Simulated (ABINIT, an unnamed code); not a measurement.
# How the form of the self-energy moves the gap of BN (P6_3mc), part 2 of 2

Wanted: the gap of BN (P6_3mc) under several approximations.

ABINIT 10.8.3.22 (patched build); PBEsol and many-body steps on it, plane waves. Known limits of the many-body steps: not at the basis limit; coarse k mesh.

So far. Step 5 (G0W0, Hybertsen-Louie plasmon pole): Against G0W0 in ABINIT (3×3×2 mesh, 23 bands, screening to 114.3 eV, Godby-Needs plasmon pole), the gap moves by +0.032 eV. Step 6 (G0W0, Engel-Farid plasmon pole): Against G0W0 in ABINIT (3×3×2 mesh, 23 bands, screening to 114.3 eV, Godby-Needs plasmon pole), the gap moves by −0.022 eV.

The database entry behind the starting cell has ideal inner coordinates that were not refined, so it need not match the best structure at ambient conditions.

### Step 7. One-shot COHSEX

This step: one-shot COHSEX on PBEsol, plane waves, norm-conserving pseudopotentials.

File run.abi:

```
acell 3*1.0 Angstrom
rprim 
  2.536000000002 -0.000000000000 0.000000000000
  -1.268000000000 2.196240423999 0.000000000000
  0.000000000000 0.000000000000 4.199000000000
ntypat 2
znucl 5 7
natom 4
typat 1 1 2 2
xred 
  0.666666666667 0.333333333333 0.000000000000
  0.333333333333 0.666666666667 0.500000000000
  0.666666666667 0.333333333333 0.375000000000
  0.333333333333 0.666666666667 0.875000000000
pp_dirpath "pseudos"
pseudos "B.upf, N.upf"
ecut 36
ngkpt 3 3 2
nshiftk 1
shiftk 0 0 0
kptopt 1
chksymbreak 0
istwfk *1
occopt 1
irdwfk 1
optdriver 4
nband 23
gwcalctyp 7
ecutsigx 36
symsigma 1
nkptgw 2
kptgw 
  0.0000000000 0.0000000000 0.0000000000
  0.3333333333 0.3333333333 0.0000000000
bdgw 
  7 10
  7 11
ecuteps 4.2
irdscr 1
indata_prefix "in"
outdata_prefix "out"
tmpdata_prefix "tmp"
```

Launch:

```sh
$ abinit run.abi > log
```

Numbers of over 12 decimals in the logs are rounded to 6 here.

What it wrote:

```text
.Version 10.8.3.22 of ABINIT. v10.8.2 released Aug 2026.

 Symmetries : space group P6_3 m c (#186); Bravais hP (primitive hexag.)
[... echo of the input left out ...]
== DATASET  1 ==================================================================
-   mpi_nproc: 1, omp_nthreads: -1 (-1 if OMP is not activated)

--- !DatasetInfo
iteration_state: {dtset: 1, }
dimensions: {natom: 4, nkpt: 6, mband: 23, nsppol: 1, nspinor: 1, nspden: 1, mpw: 1677, }
cutoff_energies: {ecut:  36.0, pawecutdg:  -1.0, }
[...]
Band     E0 <VxcDFT>   SigX SigC(E0)      Z dSigC/dE  Sig(E)    E-E0       E
[...]
10  22.069 -15.753  -7.525  -6.896   1.000   0.000 -14.421   1.332  23.401
       11  22.069 -15.753  -7.525  -6.896   1.000   0.000 -14.421   1.332  23.401

== END DATASET(S) ==============================================================
================================================================================

 -outvars: echo values of variables after computation  --------
           etotal      0.0000000000E+00
            nband          23
             nkpt           6
          spgroup         186
 [... the other variables as echoed above ...]

 Calculation completed.
```

Numbers from this step:

```yaml
quasiparticle_gap_on_the_points_computed: 7.262 eV
starting_gap_on_the_mesh: 5.041 eV
k_of_the_valence_top: 0, 0, 0
k_of_the_conduction_bottom: 0.3333, 0.3333, 0
least_direct_quasiparticle_gap_on_the_computed_points: 11.06 eV
```

Against G0W0 in ABINIT (3×3×2 mesh, 23 bands, screening to 114.3 eV, Godby-Needs plasmon pole), the gap moves by +0.643 eV.

### Step 8. One-shot Hartree-Fock

This step: one-shot Hartree-Fock on PBEsol, plane waves, norm-conserving pseudopotentials.

run.abi, as its differences from that of step 7:

```diff
@@ -26,4 +26,4 @@
 optdriver 4
-nband 23
-gwcalctyp 7
+nband 12
+gwcalctyp 5
 ecutsigx 36
@@ -37,4 +37,4 @@
   7 11
-ecuteps 4.2
-irdscr 1
+ixc_sigma 40
+fftgw 31
 indata_prefix "in"
```

Launch:

```sh
$ abinit run.abi > log
```

What it wrote:

```text
.Version 10.8.3.22 of ABINIT. v10.8.2 released Aug 2026.

 Symmetries : space group P6_3 m c (#186); Bravais hP (primitive hexag.)
[... echo of the input left out ...]
== DATASET  1 ==================================================================
-   mpi_nproc: 1, omp_nthreads: -1 (-1 if OMP is not activated)

--- !DatasetInfo
iteration_state: {dtset: 1, }
dimensions: {natom: 4, nkpt: 6, mband: 12, nsppol: 1, nspinor: 1, nspden: 1, mpw: 1677, }
cutoff_energies: {ecut:  36.0, pawecutdg:  -1.0, }
[...]
Band     E0 <VxcDFT>   SigX SigC(E0)      Z dSigC/dE  Sig(E)    E-E0       E
[...]
10  22.069 -15.753  -7.525   0.000   1.000   0.000  -7.525   8.228  30.297
       11  22.069 -15.753  -7.525   0.000   1.000   0.000  -7.525   8.228  30.297

== END DATASET(S) ==============================================================
================================================================================

 -outvars: echo values of variables after computation  --------
           etotal      0.0000000000E+00
            nband          12
             nkpt           6
          spgroup         186
 [... the other variables as echoed above ...]

 Calculation completed.
```

This step gave:

| Quantity | Value |
| --- | --- |
| quasiparticle gap on the points computed | 14.40 eV |
| starting gap on the mesh | 5.041 eV |
| k of the valence top | 0, 0, 0 |
| k of the conduction bottom | 0.3333, 0.3333, 0 |
| least direct quasiparticle gap on the computed points | 18.96 eV |

Against G0W0 in ABINIT (3×3×2 mesh, 23 bands, screening to 114.3 eV, Godby-Needs plasmon pole), the gap moves by +7.786 eV.

### Step 9. Screening, 3×3×2 mesh, 23 bands, screening to 114.3 eV

This step: RPA screening on PBEsol, plane waves, norm-conserving pseudopotentials.

run.abi, as its differences from that of step 8:

```diff
@@ -25,16 +25,14 @@
 irdwfk 1
-optdriver 4
-nband 12
-gwcalctyp 5
-ecutsigx 36
-symsigma 1
-nkptgw 2
-kptgw 
-  0.0000000000 0.0000000000 0.0000000000
-  0.3333333333 0.3333333333 0.0000000000
-bdgw 
-  7 10
-  7 11
-ixc_sigma 40
-fftgw 31
+optdriver 3
+nband 23
+ecuteps 4.2
+inclvkb 2
+awtr 1
+symchi 1
+gwcalctyp 2
+nfreqre 16
+freqremax 40 eV
+nfreqim 8
+spmeth 1
+nomegasf 120
 indata_prefix "in"
```

Launch:

```sh
$ abinit run.abi > log
```

What it wrote:

```text
.Version 10.8.3.22 of ABINIT. v10.8.2 released Aug 2026.

 Symmetries : space group P6_3 m c (#186); Bravais hP (primitive hexag.)
[... echo of the input left out ...]
== DATASET  1 ==================================================================
-   mpi_nproc: 1, omp_nthreads: -1 (-1 if OMP is not activated)

--- !DatasetInfo
iteration_state: {dtset: 1, }
dimensions: {natom: 4, nkpt: 6, mband: 23, nsppol: 1, nspinor: 1, nspden: 1, mpw: 1677, }
cutoff_energies: {ecut:  36.0, pawecutdg:  -1.0, }
electrons: {nelect:   1.60000000E+01, charge:   0.00000000E+00, occopt:   1.00000000E+00, tsmear:   1.00000000E-02, }

 SCREENING: Calculation of the susceptibility and dielectric matrices

 Based on a program developped by R.W. Godby, V. Olevano, G. Onida, and L. Reining.
 Incorporated in ABINIT by V. Olevano, G.-M. Rignanese, and M. Torrent.
.Using double precision arithmetic ; gwpc =  8

[... cell and pseudopotentials left out ...]
--------------------------------------------------------------------------------

 ==== K-mesh for the wavefunctions ====
 Number of points in the irreducible wedge :     6
[... list of points left out ...]
 Together with 12 symmetry operations and time-reversal symmetry
 yields    18 points in the full Brillouin Zone.

 ==== Q-mesh for the screening function ====
 Number of points in the irreducible wedge :     6
[... list of points left out ...]
 Together with 12 symmetry operations and time-reversal symmetry
 yields    18 points in the full Brillouin Zone.

 setmesh: FFT mesh size selected  =    15x   15x   30
          total number of points  =         6750

 vcoul_init : cutoff-mode = AUXILIARY_FUNCTION
 q-points for optical limit:   1
     1)      0.000010    0.000020    0.000030

- screening: taking advantage of time-reversal symmetry
- Maximum band index for partially occupied states nbvw = 8
- Remaining bands to be divided among processors   nbcw = 15
- Number of bands treated by each node ~15

 Number of electrons calculated from density =   16.0000; Expected =   16.0000
 average of density, n =  0.101379
 r_s =    1.3304
 omega_plasma =   30.7135 [eV]

 calculating chi0 at frequencies [eV] :
  1    0.000000E+00    0.000000E+00
  2    2.666667E+00    0.000000E+00
  3    5.333333E+00    0.000000E+00
[...]
23    0.000000E+00    7.822203E+01
 24    0.000000E+00    1.101375E+02

--------------------------------------------------------------------------------
  q-point number  1        q = ( 0.000000, 0.000000, 0.000000) [r.l.u.]
--------------------------------------------------------------------------------
[... chi0 elements left out ...]
  [... further frequencies ...]

 No. of calculated frequencies >  15, stop printing
 For q-point:  0.000010 0.000020 0.000030
  dielectric constant =   5.1972
  dielectric constant without local fields =   5.4735

  Average fulfillment of the sum rule on Im[epsilon] for q-point    1 :     36.85  [%]
[... wings left out ...]
  q-point number  2        q = ( 0.333333, 0.000000, 0.000000) [r.l.u.]
--------------------------------------------------------------------------------
[... chi0 elements left out ...]
  [... further frequencies ...]

 No. of calculated frequencies >  15, stop printing
  Average fulfillment of the sum rule on Im[epsilon] for q-point    2 :     49.72  [%]

 [... 4 further q-points ...]
```

This step gave:

| Property | Result |
| --- | --- |
| ε∞ with local fields, on this mesh, along the program's q direction | 5.197 |
| the same without local fields | 5.473 |
| plasma frequency | 30.71 eV |
| plane waves in the screening matrix | 67 |

### Step 10. G0W0, contour deformation

This step: G0W0 on PBEsol, plane waves, norm-conserving pseudopotentials.

run.abi, as its differences from that of step 9:

```diff
@@ -25,14 +25,16 @@
 irdwfk 1
-optdriver 3
+optdriver 4
 nband 23
+gwcalctyp 2
+ecutsigx 36
+symsigma 1
+nkptgw 2
+kptgw 
+  0.0000000000 0.0000000000 0.0000000000
+  0.3333333333 0.3333333333 0.0000000000
+bdgw 
+  7 10
+  7 11
 ecuteps 4.2
-inclvkb 2
-awtr 1
-symchi 1
-gwcalctyp 2
-nfreqre 16
-freqremax 40 eV
-nfreqim 8
-spmeth 1
-nomegasf 120
+irdscr 1
 indata_prefix "in"
```

Launch:

```sh
$ abinit run.abi > log
```

What it wrote:

```text
.Version 10.8.3.22 of ABINIT. v10.8.2 released Aug 2026.

 Symmetries : space group P6_3 m c (#186); Bravais hP (primitive hexag.)
[... echo of the input left out ...]
== DATASET  1 ==================================================================
-   mpi_nproc: 1, omp_nthreads: -1 (-1 if OMP is not activated)

--- !DatasetInfo
iteration_state: {dtset: 1, }
dimensions: {natom: 4, nkpt: 6, mband: 23, nsppol: 1, nspinor: 1, nspden: 1, mpw: 1677, }
cutoff_energies: {ecut:  36.0, pawecutdg:  -1.0, }
[...]
Band     E0 <VxcDFT>   SigX SigC(E0)      Z dSigC/dE  Sig(E)    E-E0       E
[...]
11  22.069 -15.753  -7.525  -4.850   0.811  -0.232 -13.012   2.741  24.810
       11   0.000   0.000   0.000  -0.017   0.000   0.000  -0.014  -0.014  -0.014

== END DATASET(S) ==============================================================
================================================================================

 -outvars: echo values of variables after computation  --------
           etotal      0.0000000000E+00
            nband          23
             nkpt           6
          spgroup         186
 [... the other variables as echoed above ...]

 Calculation completed.
```

Numbers from this step:

| Property | Result |
| --- | --- |
| G0W0 gap on the points computed | 6.635 eV |
| starting gap on the mesh | 5.041 eV |
| k of the valence top | 0, 0, 0 |
| k of the conduction bottom | 0.3333, 0.3333, 0 |
| least direct G0W0 gap on the computed points | 10.57 eV |

Against G0W0 in ABINIT (3×3×2 mesh, 23 bands, screening to 114.3 eV, Godby-Needs plasmon pole), the gap moves by +0.016 eV.

### Step 11. Side by side

```tsv
run	mesh	bands	screening cutoff (eV)	DFT gap (eV)	gap on the mesh (eV)	direct (eV)	ε∞ used
G0W0, Godby-Needs plasmon pole	3×3×2	23	114.3	5.041	6.619	10.569	5.20
G0W0, Hybertsen-Louie plasmon pole	3×3×2	23	114.3	5.041	6.651	10.732	5.20
G0W0, Engel-Farid plasmon pole	3×3×2	23	114.3	5.041	6.597	10.608	5.20
one-shot COHSEX	3×3×2	23	114.3	5.041	7.262	11.064	5.20
one-shot Hartree-Fock	3×3×2	-	-	5.041	14.405	18.963	-
G0W0, contour deformation	3×3×2	23	114.3	5.041	6.635	10.575	5.20
```

### Step 12. What came out

```json
{"G0W0, Godby-Needs plasmon pole": "6.619 eV", "G0W0, Hybertsen-Louie plasmon pole": "6.651 eV", "G0W0, Engel-Farid plasmon pole": "6.597 eV", "one-shot COHSEX": "7.262 eV", "one-shot Hartree-Fock": "14.405 eV", "G0W0, contour deformation": "6.635 eV", "known limits": "not at the basis limit; coarse k mesh"}
```

G0W0, Hybertsen-Louie plasmon pole: +0.032 eV against G0W0, Godby-Needs plasmon pole. G0W0, Engel-Farid plasmon pole: −0.022 eV against G0W0, Godby-Needs plasmon pole. One-shot COHSEX: +0.643 eV against G0W0, Godby-Needs plasmon pole. One-shot Hartree-Fock: +7.786 eV against G0W0, Godby-Needs plasmon pole. G0W0, contour deformation: +0.016 eV against G0W0, Godby-Needs plasmon pole. Bare exchange alone opens the gap to 14.40 eV; against G0W0, correlation takes back 7.79 eV. Static COHSEX lies above G0W0: it lacks the factor Z and overstates the Coulomb hole of the filled states. Bands and cutoff are finite, so the gap is not at the basis limit. The miss can reach some tenths of an eV and take either sign; the mesh is an error of its own. In the G0W0 runs levels were corrected at 2 k points alone, so a gap called «on the mesh» is the least over those, and an edge elsewhere would be missed. The 3×3×2 mesh is coarse for this cell, which bears on the long-range parts of exchange and screening.

[Paths, hosts, dates, memory and timing lines, banners, echoed tables and standing remarks are left out of the program output.]

[Logs are printed without paths, hosts, clocks, repeated set-up lines and the standing remarks that a program may print on its own settings, such as how far it seeks lower states.]

[Runs of the session that timed out or met a known fault of the program may be left out.]

[Hosts, paths, dates, database ids (printed as entryN), source tags and the programs' standing remarks are cut or masked in the printed files.]

[G0W0 gaps are taken among the corrected bands and points alone; a level outside them can change the order at an edge.]

[Where the unnamed code stands beside ABINIT at settings called matched, ABINIT's density can come from a denser mesh and the files from another edition; pairs whose starting gaps differed by over 0.03 eV were left out, so agreement reads better than it is.]
